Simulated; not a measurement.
# Collinear magnetic orders of hypothetical GdSn2Ir2, part 2 of 2

A self-consistent run ends on one state, which hangs on the start. Several orders of hypothetical GdSn2Ir2 are therefore started and their energies compared.

Plane-wave spin-polarised DFT; first run at PBE; each input names its own settings.

So far, largest site moment (μB): step 4 (run 1 (ferro +)) 6.93.

## Step 5: Run 2 (antiferro q=(1/2,1/2,1/2) +−)

Level of this step: PBE; plane-wave spin-polarised DFT, collinear, default PAW files, self-consistent single point.

Wavevectors q are in fractions of the reciprocal vectors of the first cell as typed.

Opposed moments come next; the k mesh has the same density, so that energies compare.

The cell is doubled to 10 atoms to hold this order.

Contents of input.yaml:

```yaml
crystal:
  lattice:
    - [-4.37304316, 4.37304316, 11.34614046]
    - [0.0, 0.0, 11.34614046]
    - [0.0, 4.37304316, 0.0]
  atoms:
    - { symbol: Gd, position: [0.0, 0.0, 0.0], spin: 7.0 }
    - { symbol: Gd, position: [0.5, 0.0, 0.0], spin: -7.0 }
    - { symbol: Sn, position: [0.0, 0.62333195, 0.0] }
    - { symbol: Sn, position: [0.5, 0.62333195, 0.0] }
    - { symbol: Sn, position: [0.0, 0.37666805, 0.0] }
    - { symbol: Sn, position: [0.5, 0.37666805, 0.0] }
    - { symbol: Ir, position: [0.0, 0.25, 0.5] }
    - { symbol: Ir, position: [0.5, 0.25, 0.5] }
    - { symbol: Ir, position: [0.5, 0.75, 0.5] }
    - { symbol: Ir, position: [0.0, 0.75, 0.5] }
magnetization:
  spin_polarized: true
kpoints:
  mp_grid: { grid: [6, 12, 12] }
hamiltonian:
  xc: pbe
scf:
  occupations: { method: fermi_dirac, width: 0.05 }
  lower_state_search: "off"
checkpoint:
  write: ground.run
  compress: false
  write_wavefunctions: false
  write_every: 100000
```

Run with:

```
$ dft run input.yaml --threads 2 --pin off --max-ram 5120MiB --backend cpu --events-out ev --progress --plain --runs-dir out
```

Numbers of over 12 decimals in the logs are rounded to 6 here.

Output:

```text
[...]
Crystal: 10 atoms, lattice volume = 216.978 Å³
Basis set: ecut = 420 eV, 4261 PW (Γ), FFT grids on a1−a2−a3, a2, a3
Bands: 105, of which v1, the nominal top of the filled ones, is band 80 counted from 1 (79 counted from 0)
Symmetry: 16 space group operations
[...]
k-points: 100 of 864
[...]
Starting moments: Σ|m| = 14 μB on 2 of 10 sites
Starting magnetic order: antiferromagnet; a translation exchanges its spin sublattices: spin-degenerate at every k-point
[...]
SCF iter   1: F=—  HF=-90515.254967 eV  |F-HF|=—  |Δ(HF+E_count)|=         —  Δρ=3.28e-1 (↑3.28e-1 ↓3.28e-1)  dr2=9.99e2  dr2_m=4.97e1  M=0.000 μB ∫|m|=1.416 μB  β_m=0.02  ethr=3.10e-3  ⟨swp⟩=6.0  Hψ=38600  notcnv=0  defer=13
[...]
SCF iter  20: F=-90506.561884 eV  HF=-90506.561884 eV  |F-HF|=1.18e-8  |Δ(HF+E_count)|=   3.15e-8  Δρ=1.16e-6 (↑1.16e-6 ↓1.16e-6)  dr2=1.77e-8  dr2_m=8.74e-10  M=0.000 μB ∫|m|=14.506 μB  ethr=6.25e-11  ⟨swp⟩=2.0  Hψ=27787  notcnv=0
SCF 1 converged in 20 iterations: F = -90506.561884 eV  dr2 = 1.77e-8
[...]
SCF converged after 20 iterations
Magnetization: 0.0000 μB (80.0000 up, 80.0000 down)
Absolute magnetization: 14.5154 μB (∫|ρ↑−ρ↓|, with the PAW one-centre terms)
[...]
Per-site moments (μB) at R_I (Å): [(6.986502, 1.400066), (-6.986502, 1.400066), (0.00299203, 1.079332), (-0.00299203, 1.079332), (0.00299203, 1.079332), (-0.00299203, 1.079332), (7.814156871106738e-18, 1.079332), (-1.751084976144208e-16, 1.079332), (2.841506620393825e-16, 1.079332), (-1.2452749834393418e-16, 1.079332)]
Free energy (F): -90506.561884 eV
[...]
Internal energy: -90506.520837 eV  (E = F + TS)
E sigma→0 (E₀):  -90506.541361 eV
Entropy (-TS):   -0.041047 eV (-4.105 meV/atom)
Fermi energy:    15.793997 eV
[...]
```

The job ended after 2 min (2 threads of Arm Neoverse V2, shared host; peak memory 2.4 GiB).

Site moment by atom:

| atom | site moment (μB) |
| --- | --- |
| Gd1 | 6.99 |
| Gd2 | -6.99 |
| Sn3 | 0.00 |
| Sn4 | 0.00 |
| Sn5 | 0.00 |
| Sn6 | 0.00 |
| Ir7 | 0.00 |
| Ir8 | 0.00 |
| Ir9 | 0.00 |
| Ir10 | 0.00 |

The run ends antiferromagnetic, with moments up to 6.99 μB, 2.74 meV an atom below the first run in free energy.

## Step 6: Order 3, typed as antiferro q=(0,0,1/2) +−

The density is converged from the given moments; the state reached depends on that start.

The cell is doubled to 10 atoms to hold this order.

This run holds the same structure in another cell (a 12.922 → 6.461 Å, b 11.346 → 6.461 Å, c 4.373 → 12.922 Å, α 90.0 → 140.4°, β 70.2 → 140.4°, γ 28.6 → 57.2°).

input.yaml, the sections that differ from step 5:

```yaml
crystal:
  lattice:
    - [-2.18652158, 2.18652158, 5.67307023]
    - [2.18652158, -2.18652158, 5.67307023]
    - [4.37304316, 4.37304316, -11.34614046]
  atoms:
    - { symbol: Gd, position: [0.0, 0.0, 0.0], spin: 7.0 }
    - { symbol: Gd, position: [0.0, 0.0, 0.5], spin: -7.0 }
    - { symbol: Sn, position: [0.62333195, 0.62333195, 0.0] }
    - { symbol: Sn, position: [0.62333195, 0.62333195, 0.5] }
    - { symbol: Sn, position: [0.37666805, 0.37666805, 0.0] }
    - { symbol: Sn, position: [0.37666805, 0.37666805, 0.5] }
    - { symbol: Ir, position: [0.75, 0.25, 0.25] }
    - { symbol: Ir, position: [0.75, 0.25, 0.75] }
    - { symbol: Ir, position: [0.25, 0.75, 0.25] }
    - { symbol: Ir, position: [0.25, 0.75, 0.75] }
kpoints:
  mp_grid: { grid: [12, 12, 6] }
# magnetization, hamiltonian, scf, checkpoint: as in step 5
```

Output:

```text
[...]
Crystal: 10 atoms, lattice volume = 216.978 Å³
Basis set: ecut = 420 eV, 4237 PW (Γ)
Bands: 105, of which v1, the nominal top of the filled ones, is band 80 counted from 1 (79 counted from 0)
Symmetry: 8 space group operations
[...]
k-points: 154 of 864
[...]
Starting moments: Σ|m| = 14 μB on 2 of 10 sites
[...]
Free energy (F): -90506.548206 eV
[...]
Internal energy: -90506.505608 eV  (E = F + TS)
E sigma→0 (E₀):  -90506.526907 eV
Entropy (-TS):   -0.042597 eV (-4.260 meV/atom)
Fermi energy:    15.798226 eV
[...]
[key lines of the parts left out:]
SCF converged after 21 iterations
Magnetization: 0.0000 μB (80.0000 up, 80.0000 down)
```

Wall time 2.6 min (2 threads); peak memory 3.4 GiB; 5.2 min of CPU time.

Site moment by atom:

| atom | site moment (μB) |
| --- | --- |
| Gd1 | 6.96 |
| Gd2 | -6.96 |
| Sn3 | 0.00 |
| Sn4 | 0.00 |
| Sn5 | 0.00 |
| Sn6 | 0.00 |
| Ir7 | 0.00 |
| Ir8 | 0.00 |
| Ir9 | 0.00 |
| Ir10 | 0.00 |

The run ends antiferromagnetic, with moments up to 6.96 μB, 1.37 meV an atom below the first run in free energy.

## Step 7: Start 4: antiferro q=(0,1/2,0) +−

This order needs a doubled cell of 10 atoms.

This run holds the same structure in another cell (b 6.461 → 12.922 Å, c 12.922 → 6.461 Å).

input.yaml, the sections that differ from step 6:

```yaml
crystal:
  lattice:
    - [-2.18652158, 2.18652158, 5.67307023]
    - [4.37304316, -4.37304316, 11.34614046]
    - [2.18652158, 2.18652158, -5.67307023]
  atoms:
    - { symbol: Gd, position: [0.0, 0.0, 0.0], spin: 7.0 }
    - { symbol: Gd, position: [0.0, 0.5, 0.0], spin: -7.0 }
    - { symbol: Sn, position: [0.62333195, 0.311665975, 0.0] }
    - { symbol: Sn, position: [0.62333195, 0.811665975, 0.0] }
    - { symbol: Sn, position: [0.37666805, 0.188334025, 0.0] }
    - { symbol: Sn, position: [0.37666805, 0.688334025, 0.0] }
    - { symbol: Ir, position: [0.75, 0.125, 0.5] }
    - { symbol: Ir, position: [0.75, 0.625, 0.5] }
    - { symbol: Ir, position: [0.25, 0.375, 0.5] }
    - { symbol: Ir, position: [0.25, 0.875, 0.5] }
kpoints:
  mp_grid: { grid: [12, 6, 12] }
# magnetization, hamiltonian, scf, checkpoint: as in step 6
```

Output:

```text
[...]
Crystal: 10 atoms, lattice volume = 216.978 Å³
Basis set: ecut = 420 eV, 4253 PW (Γ), FFT grids on a1+a3, a2+2a3, a3
Bands: 105, of which v1, the nominal top of the filled ones, is band 80 counted from 1 (79 counted from 0)
Symmetry: 4 space group operations
[...]
k-points: 242 of 864
[...]
Starting moments: Σ|m| = 14 μB on 2 of 10 sites
[...]
Free energy (F): -90506.540263 eV
[...]
Internal energy: -90506.496611 eV  (E = F + TS)
E sigma→0 (E₀):  -90506.518437 eV
Entropy (-TS):   -0.043651 eV (-4.365 meV/atom)
Fermi energy:    15.810473 eV
[...]
[key lines of the parts left out:]
SCF converged after 20 iterations
Magnetization: 0.0000 μB (80.0000 up, 80.0000 down)
```

Wall time 3.7 min (2 threads); peak memory 4.1 GiB.

The run ends antiferromagnetic, with moments up to 6.94 μB, 0.578 meV an atom below the first run in free energy.

## Step 8: Ranking

Lowest of the starts tried; no proof of the ground state. Ranking, by row:

| typed order | final state | order kept | energy over the lowest (meV an atom) | energy (meV a magnetic atom) | largest moment (μB) | net moment (μB a cell) | atoms |
| --- | --- | --- | --- | --- | --- | --- | --- |
| antiferro q=(1/2,1/2,1/2) +- | antiferromagnetic | yes | 0 | 0 | 6.987 | 0 | 10 |
| antiferro q=(0,0,1/2) +- | antiferromagnetic | yes | 1.368 | 6.839 | 6.958 | 0 | 10 |
| antiferro q=(0,1/2,0) +- | antiferromagnetic | yes | 2.162 | 10.81 | 6.935 | 0 | 10 |
| ferro + | ferromagnetic | yes | 2.74 | 13.7 | 6.932 | 6.992 | 5 |

## Step 9: Outcome

* lowest state found: antiferromagnetic (typed antiferro q=(1/2,1/2,1/2) +−)
* largest site moment in that state: 6.99 μB
* net moment a cell in that state: 0 μB
* next state: antiferromagnetic, 6.84 meV a magnetic atom higher

What this shows: Of the runs that finished, the antiferromagnetic state from the start «antiferro q=(1/2,1/2,1/2) +−» lies lowest, with moments up to 6.99 μB, 6.8 meV a magnetic atom below the next, another antiferromagnetic state. The moments on Gd change by no more than 1 % between the orders, so they keep their size. Over both relaxations the volume changed by +19.0 %. The shortest Gd–Gd distance went from 4.19 to 4.37 Å.

Caveats: Only free energies at a smearing of 0.05 eV are compared; with states at the Fermi level the differences shift at zero width. Only the starts of this study were tried; further patterns, canted and longer-period orders are not in the ranking. The program's own search for lower states was off in the run that this rests on. Without a U the 4f levels lie too near the Fermi level, which distorts moments, couplings and any orbital moment. The 4f shell is half filled, so it carries no orbital moment to first order.

[Logs and program files are shortened in this print: banners, set-up blocks, solver, clock and traceback lines can be left out without a mark of their own.]

[Logs are printed without paths, hosts, clocks, repeated set-up lines and the standing remarks that a program may print on its own settings, such as how far it seeks lower states.]

[Hosts, paths, dates, database ids (printed as entryN), source tags and the programs' standing remarks are cut or masked in the printed files.]

[Where a cell is said to come from a database of computed structures, the database is the Materials Project.]
